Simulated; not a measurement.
# Magnetic state of KCoF3 from several starts, part 2 of 2

Wanted: the moments of KCoF3 and the energy of each order that was tried.

Plane-wave spin-polarised DFT; first run at PBE with U = 3.5 eV on Co d; each input names its own settings.

So far, largest site moment (μB): step 2 (order 1, typed as ferro +) 2.62; step 3 (run 2 (antiferro q=(0,0,1/2) +−)) 2.61; step 4 (run 3 (antiferro q=(1/2,1/2,1/2) +−)) 2.58.

### Step 5. Order 4, typed as antiferro q=(0,1/2,1/2) +−

Level of this step: PBE with U = 3.5 eV on Co d; plane-wave spin-polarised DFT, collinear, PAW, self-consistent single point; PAW set soft_1.

The density is converged from the given moments; the state reached depends on that start.

The shells start from the occupation matrices of the lowest run so far, in the hope that the orders share one orbital state.

The cell is doubled to 10 atoms to hold this order.

This run holds the same structure in another cell (a 8.142 → 4.071 Å, b 5.757 → 8.142 Å, α 60.0 → 45.0°, β 45.0 → 90.0°, γ 45.0 → 90.0°).

File input.yaml:

```yaml
crystal:
  lattice:
    - [4.071, 0.0, 0.0]
    - [0.0, 8.142, 0.0]
    - [0.0, 4.071, 4.071]
  atoms:
    - { symbol: K, position: [0.0, 0.0, 0.0] }
    - { symbol: K, position: [0.0, 0.5, 0.0] }
    - { symbol: Co, position: [0.5, 0.0, 0.5], spin: 3.0 }
    - { symbol: Co, position: [0.5, 0.5, 0.5], spin: -3.0 }
    - { symbol: F, position: [0.0, 0.0, 0.5] }
    - { symbol: F, position: [0.0, 0.5, 0.5] }
    - { symbol: F, position: [0.5, 0.75, 0.5] }
    - { symbol: F, position: [0.5, 0.25, 0.5] }
    - { symbol: F, position: [0.5, 0.25, 0.0] }
    - { symbol: F, position: [0.5, 0.75, 0.0] }
magnetization:
  spin_polarized: true
kpoints:
  mp_grid: { grid: [6, 3, 6] }
hamiltonian:
  xc: pbe
  hubbard:
    occupation_matrices:
      a1_more:
        matrix:
          - [0.9936, 0.0, 0.0, 0.0, 0.0]
          - [0.0, 0.998, 0.0, 0.0, 0.0]
          - [0.0, 0.0, 0.998, 0.0, 0.0]
          - [0.0, 0.0, 0.0, 0.9936, 0.0]
          - [0.0, 0.0, 0.0, 0.0, 0.998]
      a1_less:
        matrix:
          - [0.1413, 0.0733, 0.0733, 0.0, -0.1465]
          - [0.0733, 0.6525, -0.3074, 0.1268, -0.3073]
          - [0.0733, -0.3074, 0.6525, -0.1268, -0.3073]
          - [0.0, 0.1268, -0.1268, 0.1412, 0.0]
          - [-0.1465, -0.3073, -0.3073, 0.0, 0.6526]
    sites:
      - { site: 2, l: d, u_eff: 3.5, starting_ns: [{ spin: up, occupation_matrix: a1_more }, { spin: down, occupation_matrix: a1_less }] }
      - { site: 3, l: d, u_eff: 3.5, starting_ns: [{ spin: up, occupation_matrix: a1_less }, { spin: down, occupation_matrix: a1_more }] }
    projectors: ortho-atomic
  pseudopotentials: { kind: paw, paw: { folder: soft_1 } }
scf:
  occupations: { method: fermi_dirac, width: 0.05 }
  lower_state_search: "off"
checkpoint:
  write: ground.run
  compress: false
  write_wavefunctions: false
  write_every: 100000
```

The run is started by

```bash
> dft run input.yaml --threads 4 --pin off --max-ram 8192MiB --backend cpu --events-out ev --progress --plain --runs-dir out
```

Numbers of over 12 decimals in the logs are rounded to 6 here.

The program printed:

```text
[...]
Crystal: 10 atoms, lattice volume = 134.938 Å³
Basis set: ecut = 420 eV, 2665 PW (Γ)
Bands: 60, of which v1, the nominal top of the filled ones, is band 47 counted from 1 (46 counted from 0)
Symmetry: 2 space group operations
k-points: 56 of 108
[...]
Starting moments: Σ|m| = 6 μB on 2 of 10 sites
[...]
Free energy (F): -18182.378410 eV
[...]
Internal energy: -18182.378410 eV  (E = F + TS)
E sigma→0 (E₀):  -18182.378410 eV
Fermi energy:    7.041521 eV
[...]
--- Specified on-site occupations, and those of the state reported ---
  electrons in the specified blocks: 14.4426 specified, 14.4378 found
[...]
Occupation matrices written to <dir>
[key lines of the parts left out:]
SCF converged after 20 iterations
Magnetization: 0.0000 μB (47.0000 up, 47.0000 down)
```

Elapsed: 9.7 s, on 4 threads of AMD EPYC 9R14 (Zen 4), shared host; peak memory 1 GiB; 37 s of CPU time.

The run ends antiferromagnetic, with moments up to 2.59 μB, 8.78 meV an atom below the first run in free energy.

### Step 6. Order 5, typed as antiferro q=(0,0,1/2) +−

An open shell under U can end in several orbital states, so this order is run again from the occupation matrices of the lowest run so far.

input.yaml, the sections that differ from step 5:

```yaml
crystal:
  lattice:
    - [4.071, 0.0, 0.0]
    - [0.0, 4.071, 0.0]
    - [0.0, 0.0, 8.142]
  atoms:
    - { symbol: K, position: [0.0, 0.0, 0.0] }
    - { symbol: K, position: [0.0, 0.0, 0.5] }
    - { symbol: Co, position: [0.5, 0.5, 0.25], spin: 3.0 }
    - { symbol: Co, position: [0.5, 0.5, 0.75], spin: -3.0 }
    - { symbol: F, position: [0.0, 0.5, 0.25] }
    - { symbol: F, position: [0.0, 0.5, 0.75] }
    - { symbol: F, position: [0.5, 0.0, 0.25] }
    - { symbol: F, position: [0.5, 0.0, 0.75] }
    - { symbol: F, position: [0.5, 0.5, 0.0] }
    - { symbol: F, position: [0.5, 0.5, 0.5] }
kpoints:
  mp_grid: { grid: [6, 6, 3] }
# magnetization, hamiltonian, scf, checkpoint: as in step 5
```

The program printed:

```text
[...]
Crystal: 10 atoms, lattice volume = 134.938 Å³
Basis set: ecut = 420 eV, 2699 PW (Γ)
Bands: 60, of which v1, the nominal top of the filled ones, is band 47 counted from 1 (46 counted from 0)
Symmetry: 4 space group operations
k-points: 34 of 108
[...]
Starting moments: Σ|m| = 6 μB on 2 of 10 sites
[...]
Free energy (F): -18182.335426 eV
[...]
Internal energy: -18182.335426 eV  (E = F + TS)
E sigma→0 (E₀):  -18182.335426 eV
Fermi energy:    7.088482 eV
[...]
--- Specified on-site occupations, and those of the state reported ---
  electrons in the specified blocks: 14.4426 specified, 14.4255 found
[...]
Occupation matrices written to <dir>
[key lines of the parts left out:]
SCF converged after 19 iterations
Magnetization: 0.0000 μB (47.0000 up, 47.0000 down)
```

Run time: 5.6 s. Hardware: 4 threads; peak memory 0.82 GiB; 21 s of CPU time.

The run ends antiferromagnetic, with moments up to 2.61 μB, 4.48 meV an atom below the first run in free energy.

It ends on the same state as the earlier run of this order.

### Step 7. Order 6, typed as ferro +

The same order again, its shells started from the orbital state of the lowest run.

File input.yaml:

```yaml
crystal:
  lattice:
    - [4.071, 0.0, 0.0]
    - [0.0, 4.071, 0.0]
    - [0.0, 0.0, 4.071]
  atoms:
    - { symbol: K, position: [0.0, 0.0, 0.0] }
    - { symbol: Co, position: [0.5, 0.5, 0.5], spin: 3.0 }
    - { symbol: F, position: [0.0, 0.5, 0.5] }
    - { symbol: F, position: [0.5, 0.0, 0.5] }
    - { symbol: F, position: [0.5, 0.5, 0.0] }
magnetization:
  spin_polarized: true
kpoints:
  mp_grid: { grid: [6, 6, 6] }
hamiltonian:
  xc: pbe
  hubbard:
    occupation_matrices:
      a1_more:
        matrix:
          - [0.9936, 0.0, 0.0, 0.0, 0.0]
          - [0.0, 0.998, 0.0, 0.0, 0.0]
          - [0.0, 0.0, 0.998, 0.0, 0.0]
          - [0.0, 0.0, 0.0, 0.9936, 0.0]
          - [0.0, 0.0, 0.0, 0.0, 0.998]
      a1_less:
        matrix:
          - [0.1413, 0.0733, 0.0733, 0.0, -0.1465]
          - [0.0733, 0.6525, -0.3074, 0.1268, -0.3073]
          - [0.0733, -0.3074, 0.6525, -0.1268, -0.3073]
          - [0.0, 0.1268, -0.1268, 0.1412, 0.0]
          - [-0.1465, -0.3073, -0.3073, 0.0, 0.6526]
    sites:
      - { site: 1, l: d, u_eff: 3.5, starting_ns: [{ spin: up, occupation_matrix: a1_more }, { spin: down, occupation_matrix: a1_less }] }
    projectors: ortho-atomic
  pseudopotentials: { kind: paw, paw: { folder: soft_1 } }
scf:
  occupations: { method: fermi_dirac, width: 0.05 }
  lower_state_search: "off"
checkpoint:
  write: ground.run
  compress: false
  write_wavefunctions: false
  write_every: 100000
```

The program printed:

```text
[...]
Crystal: 5 atoms, lattice volume = 67.469 Å³
Basis set: ecut = 420 eV, 1357 PW (Γ)
Bands: 30, of which v1, the nominal top of the filled ones, is band 24 counted from 1 (23 counted from 0)
Symmetry: 4 space group operations
k-points: 68 of 216
[...]
Starting moments: Σ|m| = 3 μB on 1 of 5 sites
[...]
Free energy (F): -9091.145304 eV
[...]
Internal energy: -9091.145304 eV  (E = F + TS)
E sigma→0 (E₀):  -9091.145304 eV
Fermi energy:    7.064963 eV
[...]
--- Specified on-site occupations, and those of the state reported ---
  electrons in the specified blocks: 7.2213 specified, 7.2063 found
[...]
Occupation matrices written to <dir>
[key lines of the parts left out:]
SCF converged after 12 iterations
Magnetization: 3.0000 μB (25.0000 up, 22.0000 down)
```

Run time: 3.1 s. Hardware: 4 threads; peak memory 0.56 GiB.

The run ends ferromagnetic, with moments up to 2.62 μB.

It ends on the same state as the earlier run of this order.

### Step 8. Ranking

Lowest of the starts tried; no proof of the ground state. Ranking, by row:

```csv
typed order,final state,order kept,energy over the lowest (meV an atom),energy (meV a magnetic atom),largest moment (μB),net moment (μB a cell),atoms
"antiferro q=(1/2,1/2,1/2) +-",antiferromagnetic,yes,0,0,2.583,0,10
"antiferro q=(0,1/2,1/2) +-",antiferromagnetic,yes,3.92,19.6,2.594,0,10
"antiferro q=(0,0,1/2) +-",antiferromagnetic,yes,8.218,41.09,2.606,0,10
ferro +,ferromagnetic,yes,12.7,63.5,2.619,3,5
```

### Step 9. Do the couplings give these energies?

Couplings from a run on the lowest state (constrained moments), the nearest shells, then any above a tenth of the largest J:

| pair | distance (Å) | mean J (meV) | range within the shell (meV) |
| --- | --- | --- | --- |
| Co–Co | 4.07 | -4.97 | 0 |
| Co–Co | 5.76 | -0.0472 | 0 |
| Co–Co | 7.05 | -0.00106 | 0 |
| Co–Co | 8.14 | 0.0554 | 0 |
| Co–Co | 9.10 | 4.0e-4 | 0 |

With E = −Σ J e·e over ordered pairs, summed pair by pair out to 9.97 Å, the orders cost (meV a magnetic atom):

```csv
typed order,self-consistent,from the couplings
"antiferro q=(1/2,1/2,1/2) +-",0.0,0.0
"antiferro q=(0,1/2,1/2) +-",19.6,19.1
"antiferro q=(0,0,1/2) +-",41.1,39.0
ferro +,63.5,59.6
```

### Step 10. Results

```yaml
lowest_state_found: antiferromagnetic (typed antiferro q=(1/2,1/2,1/2) +−)
largest_site_moment_in_that_state: 2.58 μB
net_moment_a_cell_in_that_state: 0 μB
next_state: antiferromagnetic, 19.6 meV a magnetic atom higher
```

**Reading.** Of the runs that finished, the antiferromagnetic state from the start «antiferro q=(1/2,1/2,1/2) +−» lies lowest, with moments up to 2.58 μB, 20 meV a magnetic atom below the next, another antiferromagnetic state. The moments on Co change by no more than 2 % between the orders, so they keep their size. The couplings rank the orders as the self-consistent runs do; the largest miss is 3.91 meV, on an order at 63.5 meV.

To bear in mind: Only 4 distinct end states were reached, which is no proof of the ground state: further patterns and wavevectors are not in the ranking. The cell is a database entry; whether it is the phase that this substance takes at low temperature was not checked, so the results belong to this structure alone. The program's own search for lower states was off in the run that this rests on.

[Logs and program files are shortened in this print: banners, set-up blocks, solver, clock and traceback lines can be left out without a mark of their own.]

[Logs are printed without paths, hosts, clocks, repeated set-up lines and the standing remarks that a program may print on its own settings, such as how far it seeks lower states.]

[Hosts, paths, dates, database ids (printed as entryN), source tags and the programs' standing remarks are cut or masked in the printed files.]

[Where a cell is said to come from a database of computed structures, the database is the Materials Project.]
